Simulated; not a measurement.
# H_i (bond centre, by P) (−1) in a 54-atom cell of BP (F-43m), part 2 of 2

How does the lattice of BP (F-43m) respond to H_i (bond centre, by P) at charge −1, and which states lie at the filling edge? The model is a cell of 54 host atoms with 1 H put in.

Plane-wave PAW DFT, PBE; relaxation and single points of a defect supercell at fixed charge in a uniform background.

So far. Step 2 (Relaxation, PBE): Among the bonds that opened: P10–B35 1.97 to 2.79 Å.

### Step 3. Single point

Level of this step: plane-wave PAW DFT, PBE; single point of a charged defect supercell on the structure relaxed with PBE; PAW set soft_1.

The relaxed structure is kept and the sampling changed to a 2×2×2 shifted mesh. This run also reports how far each state near the gap is spread, and the spin density at the nuclei.

The sampling is now a 2×2×2 shifted mesh.

The input, qm1_M2.point/input.yaml:

```yaml
crystal:
  checkpoint: "../qm1_M2.relax_smeared.run"
  host: checkpoint
total_charge: -1
basis:
  ecutwfc: 420
  xc_grid: 2
hamiltonian:
  xc: pbe
  pseudopotentials: { kind: paw, paw: { folder: soft_1 } }
kpoints:
  mp_grid: { grid: [2, 2, 2], shift: [0.5, 0.5, 0.5] }
magnetization:
  spin_polarized: true
  initial_magnetization: 2
  spin_locking: { lock_magnetization: hard }
scf:
  occupations: { method: fermi_dirac, width: 0.01 }
  max_iter: 60
output:
  forces: true
  eigenvalues: true
  charged_corrections:
    epsilon: 9.31
    static_epsilon: 9.42
    defect_position: [0.291667, 0.625, 0.625]
  eigenstates: { localisation: true }
  populations: true
  efg: {}
checkpoint:
  read: "../qm1_M2.relax_smeared.run"
  write: "../qm1_M2.point.run"
  compress: false
  write_wavefunctions: false
  write_every: 100000
```

On the command line:

```console
$ dft run input.yaml --threads 4 --pin off --max-ram 7536MiB --backend cpu --events-out ev --progress --plain --runs-dir out
```

Numbers of over 12 decimals in the logs are rounded to 6 here.

Output:

```text
[...]
crystal.checkpoint: the structure is that of <dir>, a `relax` run, at its step 8: its result, under pbe at a charge of -1 e; 55 atoms read, 0 with a starting moment; crystal.structure_sha256 for this input is
[...]
Crystal: 55 atoms, lattice volume = 635.029 Å³
Basis set: ecut = 420 eV, 12339 PW (Γ), exchange–correlation on 144×144×144 points (8 copies of the dense FFT grid, shifted against one another)
Bands: 165, of which v1, the nominal top of the filled ones, is band 109 counted from 1 (108 counted from 0)
Symmetry: 1 space group operations
[...]
k-points: 4 of 8 (time reversal used)
[...]
Stability of the state it starts from, as read at its close in the collinear treatment: not read negative (Ritz values of 1 − χ₀K, real part plus size of imaginary part, from 0.93 to 1.6, by its mixing steps under no symmetry); [...]
Starting moments: Σ|m| = 2 μB on 55 of 55 sites; this step starts from the density that it was given
[...]
iter 1 solved again at ethr=2.08e-4 eV; its pass at ethr=3.10e-3 eV (dr2=4.54e-1 eV) is discarded
[...]
SCF iter   8: F=-24638.540116 eV  HF=-24638.540116 eV  |F-HF|=7.09e-10  |Δ(HF+E_count)|=   2.39e-8  Δρ=3.79e-7 (↑3.71e-7 ↓3.79e-7)  dr2=5.98e-9  dr2_m=1.99e-11  M=2.000 μB ∫|m|=2.034 μB  ethr=3.36e-11  ⟨swp⟩=4.0  Hψ=3316  notcnv=0
SCF 1 converged in 8 iterations: F = -24638.540116 eV  dr2 = 5.98e-9
[...]
SCF converged after 8 iterations
[...]
Magnetization: 2.0000 μB (110.0000 up, 108.0000 down)
Absolute magnetization: 2.0352 μB (∫|ρ↑−ρ↓|, with the PAW one-centre terms)
[...]
Per-site moments (μB) at R_I (Å): [(0.00628477, 0.807893), (0.00506726, 0.811068), (0.00604896, 0.809967), [... 52 left out ...]
Free energy (F): -24638.540116 eV
[...]
Internal energy: -24638.536400 eV  (E = F + TS)
E sigma→0 (E₀):  -24638.538258 eV
Entropy (-TS):   -0.003715 eV (-0.068 meV/atom)
Fermi energy:    10.501963 (↑ 10.743319, ↓ 9.595198) eV
[...]
--- Forces (eV/Å), atoms counted from 1 ---
  atom   1  B     -0.14547494     0.10950874     0.10945090
  atom   2  P     -0.08496606    -0.06052204    -0.05927665
  [... 7 atoms left out ...]
  atom  10  P     -0.01729297    -0.01845836    -0.01838261
  [... 1 atom left out ...]
  atom  12  P     -0.16482054    -0.16415963     0.02416966
  [... 3 atoms left out ...]
  atom  16  P     -0.16544304     0.02347142    -0.16495254
  atom  17  B      0.14022032    -0.03001769    -0.02893994
  [... 7 atoms left out ...]
  atom  25  B      0.08199167     0.15009139    -0.01068321
  [... 2 atoms left out ...]
  atom  28  P      0.02322516    -0.16580793    -0.16598646
  atom  29  B     -0.02945239     0.13981786    -0.02857532
  [... 3 atoms left out ...]
  atom  33  B     -0.02864156    -0.02855203     0.13929575
  [... 1 atom left out ...]
  atom  35  B      0.14748679     0.14682892     0.14647915
  [... 19 atoms left out ...]
  atom  55  H     -0.03252322    -0.03273263    -0.03343119
  max |Σ_I F_I| component: 6.05e-6 eV/Å
--- PAW observables at the nuclei: V_zz in 10²¹ V/m², potentials from the cell's mean, atoms counted from 1 ---
  [... 18 lines on atoms farther from the defect left out ...]
  atom  10  P  V_zz =    +4.122683   η = 0.0003   by run symmetry: allowed
            electrostatic potential = -1495.735436 V   contact ρ = 16111.916343 e/Å³   contact ρ_s (e/Å³): all electrons +1.384526, valence +1.344561
  [... 2 lines on atoms farther from the defect left out ...]
  atom  12  P  V_zz =    -1.167356   η = 0.4821   by run symmetry: allowed
[...]
atom  16  P  V_zz =    -1.166596   η = 0.4837   by run symmetry: allowed
[...]
atom  17  B  V_zz =    -0.165998   η = 0.7175   by run symmetry: allowed
[...]
atom  25  B  V_zz =    -0.059297   η = 0.9179   by run symmetry: allowed
[...]
atom  28  P  V_zz =    -1.165192   η = 0.4848   by run symmetry: allowed
[...]
atom  29  B  V_zz =    -0.166009   η = 0.7170   by run symmetry: allowed
[...]
atom  33  B  V_zz =    -0.166159   η = 0.7159   by run symmetry: allowed
[...]
atom  35  B  V_zz =    +0.179207   η = 0.0007   by run symmetry: allowed
[...]
atom  55  H  V_zz =    +2.653898   η = 0.0000   by run symmetry: allowed
[...]
--- Charged-cell corrections in eV (Makov–Payne, q = -1.000 e, ε = 9.310 of the electrons, 9.420 with the ions) ---
[...]
E_corr1          = +0.259865  (monopole, q²α_M/2εL)
  F Makov-Payne    = n/a  (the rows are of the electrons' constant alone; dft place-levels tells what screens the charge)
[...]
--- Band table (eV; the first three rows and the last of 8) ---
[...]
[... further k-points left out ...]
--- Löwdin populations: 55 sites ---
  site symbol       q [e]    m [muB]
     0      B      3.6494     0.0197
     1      P      4.3259     0.0152
  [... 7 atoms left out ...]
     9      P      4.3530     0.4595
  [... 1 atom left out ...]
    11      P      4.2935     0.0145
  [... 3 atoms left out ...]
    15      P      4.2934     0.0145
    16      B      3.6713     0.0185
  [... 7 atoms left out ...]
    24      B      3.6458     0.0194
  [... 2 atoms left out ...]
    27      P      4.2933     0.0145
    28      B      3.6713     0.0185
  [... 3 atoms left out ...]
    32      B      3.6713     0.0185
  [... 1 atom left out ...]
    34      B      3.6335     0.2605
  [... 19 atoms left out ...]
    54      H      0.9534     0.0008
  spilling = 0.008738 (of n_electrons = 218.000000)
```

It took 56 s on 4 threads of Arm Neoverse V2, shared host; peak memory 2.4 GiB; 3.6 min of CPU time.

In the SCF lines HF is the Harris–Foulkes energy and dr2 the Hartree energy of the density residual, in eV; the loop may stop once dr2 is under the threshold and the program's other checks hold. Hψ counts applications of the Hamiltonian.

Under PBE at a 2×2×2 shifted mesh the largest force component on this structure is 0.28 eV/Å, so it isn't at rest in these settings.

States next to the filling edge at the first k-point, on the run's own zero (eigenstates.tsv). The participation number counts the atoms that a state is spread over, of 55; bands count from 0.

```
spin  band  energy (eV)  occupation  participation  largest share on  share
down   102        7.715        1.00           46.5                B5   0.03
down   103        8.020        1.00           52.5               B53   0.02
down   104        8.020        1.00           52.5               B31   0.02
down   105        8.153        1.00           54.0                B9   0.02
down   106        8.911        1.00           53.4               B53   0.02
down   107        8.911        1.00           53.4               B31   0.02
down   108       10.273        0.00           18.4               P10   0.18
down   109       10.820        0.00           54.3               P38   0.02
down   110       10.820        0.00           54.3               P38   0.02
down   111       10.871        0.00           47.3               B35   0.05
down   112       11.157        0.00           51.6               B11   0.03
  up   104        7.993        1.00           52.7                B7   0.02
  up   105        8.109        1.00           53.5                B9   0.02
  up   106        8.886        1.00           53.3               B25   0.02
  up   107        8.886        1.00           53.3               B31   0.02
  up   108        9.805        1.00           12.2               P10   0.23
  up   109       10.731        0.77           48.7               B35   0.05
  up   110       10.762        0.13           54.3               P38   0.02
  up   111       10.762        0.13           54.3               P38   0.02
  up   112       11.104        0.00           51.6               B11   0.03
  up   113       11.104        0.00           51.6               B27   0.03
  up   114       11.153        0.00           51.0               B35   0.03
```

Löwdin populations of the atoms near the centre, and their excess over far atoms of the same element, which can also hold differences between inequivalent host sites (the log counts sites from 0):

| atom | distance from the centre (Å) | electrons | excess |
| --- | --- | --- | --- |
| H55 | 0.09 | 0.953 | - |
| B35 | 1.32 | 3.634 | -0.017 |
| P10 | 1.47 | 4.353 | 0.036 |
| P12 | 2.53 | 4.294 | -0.023 |
| P28 | 2.53 | 4.293 | -0.023 |
| P16 | 2.54 | 4.293 | -0.023 |
| B29 | 2.54 | 3.671 | 0.021 |
| B17 | 2.55 | 3.671 | 0.021 |

The largest moments in the atoms' spheres: P10 0.08, B35 0.04, B53 0.02, B23 0.02, B31 0.02, H55 0.02 μB.

Contact couplings A = (2/3) μ0 ge μB gN μN ρs / (2S h), for each element's most abundant magnetic isotope:

```csv
atom,isotope,distance from the centre (Å),contact spin density (e/Å³),A (MHz)
P10,31P,1.47,1.38,185.8
P8,31P,4.10,0.418,56.1
P4,31P,4.09,0.418,56.1
P46,31P,4.09,0.418,56.1
B35,11B,1.32,0.472,50.2
P32,31P,4.07,0.239,32.0
P24,31P,4.06,0.238,32.0
P54,31P,4.06,0.238,31.9
P18,31P,4.66,0.217,29.1
P30,31P,4.65,0.216,29.0
```

From the caveats of place-levels on the PBE run of this state at a 2×2×2 shifted mesh, each cut to its opening words:

- charge −1 (2 μB): it parts from the run at its places by a charge that spreads by about 2.8 Å along one vector (1.4 Å or more is wide), by its potential at epsilon 9.31, taken [...]
- charge −1 (2 μB): the host's ions (past the first shell or, of a walk that freed a part, those that it held) aren't shown at rest: they stand up to 0.068 Å off their sites, 7.27 [...]
- charge −1 (2 μB): its moments are held at its close (magnetization.spin_locking), by a field of 0.235 eV a Bohr magneton, and its energy and levels are of the state that this [...]

### Step 4. Outcome

```
charge                                                                 : −1
total moment                                                           : 2.00 μB, locked in the input
energy over the lowest state of this charge, uncorrected               : 0.46 eV
energy gained in the first finished relaxation of this state as set up : 8.10 eV, from the start as set up
largest displacement from the places given at the start                : 0.48 Å
neighbours of H55                                                      : B 1.23, P 1.56, P 2.47, P 2.47, P 2.47, B 2.61, B 2.61, B 2.61 Å
states at the filling edge                                             : filled in part
```

What this shows: At charge −1 the cell relaxes by 8.10 eV from its start (a figure that depends in part on that start) in its first finished relaxation; after the last one (PBE) atoms stand up to 0.48 Å from the places given at the start. place-levels (PBE) holds charge −1 at 0 μB (lowest) and 2 μB (0.40 eV over the lowest), and puts (+1/−1) at 0.90 eV above the valence top, with a gap of 1.25 eV. Another run of this charge, with another spin or start, lies 0.46 eV lower under PBE at a 2×2×2 shifted mesh, so this is not the ground state. The energy fell by 8.097 eV from the randomly displaced start; against the sites as typed, P10 ends farthest off, by 0.48 Å, once the mean shift is taken out. Under PBE at a 2×2×2 shifted mesh, some levels at the filling edge are filled in part, under a smearing of 0.01 eV. Under PBE the spin or a carrier reads as spread out; as far as it is, those hyperfine couplings shrink as the cell grows and aren't those of a centre alone. What this leaves open: PBE makes the gap too small and tends to spread out bound carriers; force components of up to 0.28 eV/Å remain in a run at the final settings.

[Logs are printed without paths, hosts, clocks, repeated set-up lines and the standing remarks that a program may print on its own settings, such as how far it seeks lower states.]

[Hosts, paths, dates, database ids (printed as entryN), source tags and the programs' standing remarks are cut or masked in the printed files.]

[A defect's name tells the site on which it was built; relaxed atoms can leave that site.]

[For some hosts the program warned that the k-mesh of the response run may be too coarse for force constants and the static dielectric constant; such warnings are not shown here.]
